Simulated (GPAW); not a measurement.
## Si2Ni: plasmons and their dispersion

Aim: the loss function of Si2Ni against energy and momentum transfer, as electron energy-loss or inelastic X-ray scattering sees it.

Program: GPAW 26.7.0. Level of theory: DFT, PBE, plane-wave PAW (GPAW data sets), scalar-relativistic, RPA, finite momentum transfer. Results are calculated unless marked as measured.

**1. The starting structure**

Symmetry: Fm-3m, No. 225, cubic system. The conventional cell has a = 5.406 Å, b = 5.406 Å, c = 5.406 Å, α = 90.00°, β = 90.00°, γ = 90.00°. Ni has 8 Si at 2.34 Å nearest. Si has 4 Ni at 2.34 Å nearest. Farther neighbours are not listed.

Structure file:

```cif
data_structure
_symmetry_space_group_name_H-M 'Fm-3m'
_symmetry_Int_Tables_number 225
_cell_length_a 5.4060
_cell_length_b 5.4060
_cell_length_c 5.4060
_cell_angle_alpha 90.000
_cell_angle_beta 90.000
_cell_angle_gamma 90.000
_cell_volume 157.99
loop_
_atom_site_label
_atom_site_type_symbol
_atom_site_symmetry_multiplicity
_atom_site_Wyckoff_symbol
_atom_site_fract_x
_atom_site_fract_y
_atom_site_fract_z
_atom_site_occupancy
Ni1 Ni 4 a 0.00000 0.00000 0.00000 1
Si1 Si 8 c 0.25000 0.25000 0.75000 1
```

**2. Ground state**

The self-consistent density comes first; it also tells whether there is a gap, which decides the occupations and the need for a Drude term.

This step: DFT, PBE, plane-wave PAW (GPAW data sets), scalar-relativistic, ground state (GPAW 26.7.0).

The input, gs.py:

```python
from ase import Atoms
from ase.dft.bandgap import bandgap
from gpaw import GPAW, PW, FermiDirac

atoms = Atoms(['Ni', 'Si', 'Si'],
              cell=[[0.000000000000, 2.703000000000, 2.703000000000],
                    [2.703000000000, 0.000000000000, 2.703000000000],
                    [2.703000000000, 2.703000000000, 0.000000000000]],
              scaled_positions=[[0.000000000000, 0.000000000000, 0.000000000000],
                                [0.750000000000, 0.750000000000, 0.750000000000],
                                [0.250000000000, 0.250000000000, 0.250000000000]],
              pbc=[True, True, True])
atoms.calc = GPAW(mode=PW(500), xc='PBE', kpts={'size': (7, 7, 7), 'gamma': True},
                  occupations=FermiDirac(0.05), maxiter=150, txt='gs.txt')
print('energy (eV)', atoms.get_potential_energy())
print('Fermi level (eV)', atoms.calc.get_fermi_level())
print('valence electrons', atoms.calc.get_number_of_electrons())
print('gap (eV)', bandgap(atoms.calc, output=None)[0])
print('direct gap (eV)', bandgap(atoms.calc, direct=True, output=None)[0])
atoms.calc.write('gs.gpw')
```

Run with:

```console
$ OMP_NUM_THREADS=1 python gs.py
```

Numbers of over 12 decimals in the logs are rounded to 6 here.

Log:

```text
__  _  _
 | _ |_)|_||  |
 |__||  | ||/\| - 26.7.0

Versions:
  Python: 3.12.14
  ASE:    3.29.0
  Numpy:  2.5.5
  Scipy:  1.18.1
  Libxc:  7.0.0

Input parameters:
  mode=PW(ecut=500.0),
  kpts=MonkhorstPack(size=(7, 7, 7), gamma=True),
  maxiter=150,
  occupations=Occupations(name='fermi-dirac', width=0.05, fixmagmom=False),
  xc=XC(name='PBE')

Diagonalizing LCAO Hamiltonian
Converting LCAO to pw mode

[...]
| band index |      eig [eV] | occ [0-2] |
|          0 |       -55.363 |     2.000 |
|        ... |               |           |
|          2 |       -55.363 |     2.000 |
|          3 |        -4.193 |     2.000 |
[...]
|         17 |        14.404 |     0.000 |
|         18 |        14.404 |     0.000 |

No gap
No difference between direct/indirect transitions

--- standard output ---
energy (eV) -19.130831
Fermi level (eV) 9.702069
valence electrons 24.0
gap (eV) 0.0
direct gap (eV) 0.0
[key lines of the parts left out:]
Converged in 10 steps
Free energy:     -19.134301
dipole moment: (-11.198417, -11.198417, -11.198417)  # |e|*Ang
```

It took 7.6 s on 1 thread of Arm Neoverse V2, shared host; peak memory 0.14 GiB.

This run has no spin polarisation, although Ni can carry a moment.

Read-outs, printed or worked out from the files:

| Item | Value |
| --- | --- |
| energy | -19.13 eV |
| Fermi energy | 9.702 eV |
| electrons | 24 |

There are states at the Fermi level within the smearing, so the occupations stay smeared.

**3. Bands for the response**

The response needs many more empty bands than the density does.

This step: DFT, PBE, plane-wave PAW (GPAW data sets), scalar-relativistic, bands at fixed density (GPAW 26.7.0).

The input, nscf.py:

```python
from ase.dft.bandgap import bandgap
from gpaw import GPAW, FermiDirac

calc = GPAW('gs.gpw').fixed_density(kpts={'size': (14, 14, 14), 'gamma': True}, nbands=49, convergence={'bands': 43},
                                    occupations=FermiDirac(0.05), txt='nscf.txt')
print('gap (eV)', bandgap(calc, output=None)[0])
print('direct gap (eV)', bandgap(calc, direct=True, output=None)[0])
print('top band over the Fermi level (eV)', min(calc.get_eigenvalues(kpt=k)[42] for k in range(len(calc.get_ibz_k_points()))) - calc.get_fermi_level())
calc.write('full.gpw', mode='all')
```

Run with:

```console
$ OMP_NUM_THREADS=1 python nscf.py
```

Log:

```text
Diagonalizing LCAO Hamiltonian
Converting LCAO to pw mode
convergence criteria:
- Maximum integral of absolute [eigenst]ate change: 4e-08 eV^2 / valence electron
maximum number of iterations: 150

SCF iterations
|iter     |      energy | eigst |  dens |
|iter:   1||             | +3.63 |       |
|iter:   2||             | +2.30 |       |
|iter:   3||             | +1.38 |       |
[...]
|iter:  12||             | -6.50 |       |
|iter:  13||             | -7.14 |       |
|iter:  14||             | -7.70c|       |
SCF steps: 14
  __  _  _
 | _ |_)|_||  |
 |__||  | ||/\| - 26.7.0

Versions:
  Python: 3.12.14
  ASE:    3.29.0
  Numpy:  2.5.5
  Scipy:  1.18.1
  Libxc:  7.0.0

Input parameters:
  mode=PW(ecut=500.0),
  convergence={'bands': 43},
  gpts=array([20, 20, 20]),
  kpts=MonkhorstPack(size=(14, 14, 14), gamma=True),
  maxiter=150,
  nbands=49,
  occupations=Occupations(name='fermi-dirac', width=0.05, fixmagmom=False),
  parallel={},
  xc=XC(name='PBE')

--- standard output ---
gap (eV) 0.0
direct gap (eV) 0.0
top band over the Fermi level (eV) 36.530724
```

The job ended after 93 s (1 thread; peak memory 0.25 GiB).

**4. Loss at finite momentum**

At finite momentum transfer the loss function −Im 1/ε shows plasmons and single-particle transitions.

This step: DFT, PBE, plane-wave PAW (GPAW data sets), scalar-relativistic, RPA, finite momentum transfer (GPAW 26.7.0).

The input, eels.py:

```python
import numpy as np
from gpaw.response.df import DielectricFunction

df = DielectricFunction('full.gpw', frequencies={'type': 'nonlinear', 'domega0': 0.03, 'omega2': 8},
                        ecut=50,
                        eta=0.15,
                        nbands=43,
                        txt='df.txt')
for i, q_c in enumerate([[0.0714285714, 0.0000000000, 0.0000000000], [0.1428571429, 0.0000000000, 0.0000000000], [0.2142857143, 0.0000000000, 0.0000000000], [0.2857142857, 0.0000000000, 0.0000000000], [0.3571428571, 0.0000000000, 0.0000000000], [0.4285714286, 0.0000000000, 0.0000000000]]):
    df.get_eels_spectrum(xc='RPA', q_c=np.array(q_c), filename=f'eels_{i}.csv')
```

Run with:

```console
$ OMP_NUM_THREADS=1 python eels.py
```

Log:

```text
Using integrator: PointIntegrator
NonLinearFrequencyDescriptor(from 0.000 to 105.287 eV, 545 points)
Nonperiodic BCs:  [False False False]
Using integrator: PointIntegrator
NonLinearFrequencyDescriptor(from 0.000 to 105.287 eV, 545 points)
Nonperiodic BCs:  [False False False]
Using integrator: PointIntegrator

Calculating chi0 body with:
    Ground state adapter containing:
    Number of spins: 1
    Number of kpoints: 2744
    Number of irreducible kpoints: 104
    Number of completely occupied states: 9
    Number of partially occupied states: 13

    Linear response parametrization:
    q_c: [0.0714285714, 0.0, 0.0]
    Number of frequency points: 545
    Planewave cutoff: 50.0
    Number of bands: 43
    Number of planewaves: 27
    Broadening (eta): 0.15

Integrating chi0 body.

Symmetries of q_c:
    Direct symmetries (Uq -> q): 6
    Indirect symmetries (TUq -> q): 0
In total 6 allowed symmetries.

560 groups of equivalent kpoints. 79.591837% reduction.

Integral kind: spectral function
```

The job ended after 2.4 min (1 thread; peak memory 0.26 GiB).

This step gave:

```
centre of weight of the strongest loss peak in the window : 20.49 eV
```

The momentum lies along (-0.58, 0.58, 0.58); sum at mesh points, not converged in k. The loss function −Im 1/ε(q,E) by energy loss; read off at these points:

```tsv
energy loss (eV)	q = 0.14 Å⁻¹	q = 0.29 Å⁻¹	q = 0.43 Å⁻¹	q = 0.58 Å⁻¹	q = 0.72 Å⁻¹	q = 0.86 Å⁻¹
0.0	0	0	0	0	0	0
1.0	0.0310	0.0226	0.0215	0.0205	0.0163	0.0106
2.0	0.0499	0.0347	0.0472	0.0361	0.0302	0.0216
3.0	0.0469	0.0391	0.0333	0.0450	0.0478	0.0456
4.0	0.0810	0.0758	0.0607	0.0484	0.0470	0.0501
5.0	0.0779	0.0789	0.0733	0.0685	0.0657	0.0615
6.0	0.0785	0.0736	0.0780	0.0773	0.0760	0.0784
7.0	0.0929	0.0893	0.0907	0.0950	0.0991	0.101
8.0	0.120	0.115	0.108	0.110	0.110	0.112
9.0	0.142	0.141	0.145	0.141	0.141	0.145
10.0	0.178	0.175	0.172	0.168	0.160	0.170
11.0	0.215	0.211	0.203	0.193	0.194	0.181
12.0	0.274	0.266	0.252	0.241	0.233	0.229
13.0	0.333	0.319	0.304	0.288	0.282	0.263
14.0	0.438	0.418	0.400	0.370	0.350	0.349
15.0	0.663	0.613	0.582	0.518	0.476	0.448
16.0	0.941	0.908	0.815	0.731	0.646	0.602
17.0	1.23	1.17	1.07	0.981	0.880	0.730
18.0	1.95	1.88	1.72	1.54	1.26	1.06
19.0	2.78	2.64	2.41	2.09	1.74	1.46
20.0	3.36	3.24	3.05	2.66	2.28	1.78
20.3	3.53	3.52	3.25	2.89	2.44	2.05
20.6	3.67	3.43	3.22	3.07	2.74	2.21
20.8	3.59	3.39	3.24	3.12	2.72	2.20
21.0	3.49	3.33	3.20	3.05	2.67	2.22
22.0	2.57	2.66	2.75	2.75	2.69	2.48
23.0	2.10	2.12	2.21	2.26	2.29	2.23
24.0	1.53	1.62	1.70	1.74	1.87	1.88
25.0	1.09	1.15	1.20	1.35	1.52	1.65
26.0	0.811	0.816	0.880	1.00	1.12	1.26
27.0	0.565	0.601	0.665	0.748	0.862	1.06
28.0	0.484	0.494	0.541	0.618	0.708	0.817
29.0	0.386	0.415	0.454	0.498	0.553	0.634
30.0	0.332	0.361	0.380	0.417	0.467	0.535
31.0	0.279	0.295	0.319	0.360	0.401	0.462
32.0	0.252	0.266	0.295	0.330	0.378	0.419
33.0	0.247	0.256	0.284	0.323	0.363	0.402
34.0	0.221	0.238	0.256	0.281	0.311	0.346
35.0	0.237	0.242	0.248	0.256	0.280	0.311
36.0	0.231	0.234	0.243	0.254	0.264	0.280
```

The loss function −Im 1/ε(q,E) (q = 0.14 Å⁻¹) has its highest peak at 20.6 eV.

**5. What came out**

| Property | Result |
| --- | --- |
| centre of weight of the strongest loss peak in the window (loss at finite momentum, q = 0.14 per Å) | 20.5 eV |

In words: At q = 0.14 Å⁻¹ the loss function has distinct maxima near 20.5 eV. Loss at finite momentum: the centre of weight of the main loss peak, taken over the points above half height, moves from 20.5 eV at q = 0.14 Å⁻¹ to 22.2 eV at 0.86 Å⁻¹. Heights and fine structure depend on the k-mesh and the broadening typed. The window ends at 36 eV, and stronger loss can lie above it. 

[Machine, clock and banner lines and Python warnings are left out of the logs.]

[Logs are printed without paths, hosts, clocks, repeated set-up lines and the standing remarks that a program may print on its own settings, such as how far it seeks lower states.]

[Hosts, paths, dates, database ids (printed as entryN), source tags and the programs' standing remarks are cut or masked in the printed files.]
